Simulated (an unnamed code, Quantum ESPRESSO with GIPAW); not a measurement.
# Assigning the 11B lines of NaBH4

The values are calculated: DFT, PBEsol, plane-wave PAW (pslibrary 1.0.0 recipes), scalar-relativistic, GIPAW shieldings (Quantum ESPRESSO with GIPAW, a patched development version). Reference lines, from the same functional and files: 11B: δ = (95.3 − σ) / 1.024, zero at BF3.Et2O, fitted to 5 measured values, from BN, Ca(BH4)2, CaSi2B2O8 and LiBH4, with a scatter of 1.9 ppm r.m.s., with σ taken with the shape term of a sphere (6.1 ppm here). Kinds of site that fitted badly were split off after the misses were seen, so the scatter is that of the points kept. Spans are on the shift scale.

```cif
data_structure
_symmetry_space_group_name_H-M 'P 1'
_symmetry_Int_Tables_number 1
_cell_length_a 6.0719
_cell_length_b 6.0719
_cell_length_c 6.0719
_cell_angle_alpha 90.000
_cell_angle_beta 90.000
_cell_angle_gamma 90.000
_cell_volume 223.86
loop_
_atom_site_label
_atom_site_type_symbol
_atom_site_fract_x
_atom_site_fract_y
_atom_site_fract_z
_atom_site_occupancy
Na1 Na 0.50000 0.00000 0.50000 1
Na2 Na 0.50000 0.50000 0.00000 1
Na3 Na 0.00000 0.50000 0.50000 1
Na4 Na 0.00000 0.00000 0.00000 1
B5 B 0.00000 0.00000 0.50000 1
B6 B 0.50000 0.00000 0.00000 1
B7 B 0.00000 0.50000 0.00000 1
B8 B 0.50000 0.50000 0.50000 1
H9 H 0.88300 0.38301 0.88300 1
H10 H 0.88300 0.88300 0.38301 1
H11 H 0.38301 0.88300 0.88300 1
H12 H 0.88300 0.61699 0.11700 1
H13 H 0.88300 0.11700 0.61699 1
H14 H 0.38301 0.11700 0.11700 1
H15 H 0.11700 0.38301 0.11700 1
H16 H 0.11700 0.88300 0.61699 1
H17 H 0.61699 0.88300 0.11700 1
H18 H 0.11700 0.61699 0.88300 1
H19 H 0.11700 0.11700 0.38301 1
H20 H 0.61699 0.11700 0.88300 1
H21 H 0.61732 0.61732 0.61732 1
H22 H 0.61732 0.38268 0.38268 1
H23 H 0.38268 0.61732 0.38268 1
H24 H 0.38268 0.38268 0.61732 1
```

 The coordinates shown are those after relaxation (atoms relaxed).

The B sites:

```tsv
site	atom no.	atoms in cell	site symmetry	surroundings	bonds (Å)
B(1)	5	3	-42m	BH4	1.230
B(2)	8	1	-43m	BH4	1.234
```

The lines to be assigned:

```tsv
line	δ_iso (ppm)	relative area	span (ppm)	skew
A	-46.7	3	1.1	1.00
B	-49.1	1	0.0	-
```

Simulated spectrum: 11B fast MAS, 11.7 T (159.9 MHz), central transition to second order, lines broadened by 0.5 ppm; rigid lattice, with dipolar and J couplings and satellite transitions left out.

δ (ppm), intensity and a bar:
```
   -44.59       0.00 
   -44.80       0.00 
   -45.00       0.00 
   -45.20       0.01 
   -45.39       0.01 
   -45.60       0.01 
   -45.80       0.02 
   -45.99       0.03 #
   -46.19       0.10 ###
   -46.40       0.40 ############
   -46.59       0.88 ###########################
   -46.69       1.00 ##############################
   -46.79       0.88 ###########################
   -46.99       0.37 ###########
   -47.20       0.09 ###
   -47.39       0.03 #
   -47.59       0.02 #
   -47.79       0.01 
   -47.98       0.01 
   -48.19       0.01 
   -48.39       0.02 
   -48.58       0.04 #
   -48.78       0.14 ####
   -48.99       0.31 #########
   -49.06       0.34 ##########
   -49.19       0.29 #########
   -49.38       0.12 ####
   -49.58       0.03 #
   -49.79       0.01 
   -49.98       0.01 
   -50.18       0.00 
   -50.38       0.00 
   -50.57       0.00 
   -50.78       0.00 
   -50.98       0.00 
   -51.17       0.00
```

Most prominent maxima (ppm: height): -46.69: 1.00, -49.06: 0.34.

**Question.** Which site gives which line?

By the calculation: A is B(1) (BH4); B is B(2) (BH4). The areas settle A and B, whose multiplicities are unique.

Measured cost of this study's runs, whether or not they are used above (PBEsol, NaBH4, 24 atoms, k-mesh 4×4×4, cutoff 75 Ry), all on 4 MPI ranks of Arm Neoverse V1, shared host:

| program | run | wall time |
| --- | --- | --- |
| Quantum ESPRESSO's pw.x | SCF | 27 s |
| Quantum ESPRESSO's gipaw.x | NMR shieldings | 4.3 min |

Each time is that of one step. Some steps read the files of earlier runs, which need not all be listed here.

[Banner, clock, file and message-heading lines were taken out of the pw.x and gipaw.x logs.]

[Logs are printed without paths, hosts, clocks, repeated set-up lines and the standing remarks that a program may print on its own settings, such as how far it seeks lower states.]

[Hosts, paths, dates, database ids (printed as entryN), source tags and the programs' standing remarks are cut or masked in the printed files.]

[This study's Quantum ESPRESSO runs used a patched development version (8.0dev).]
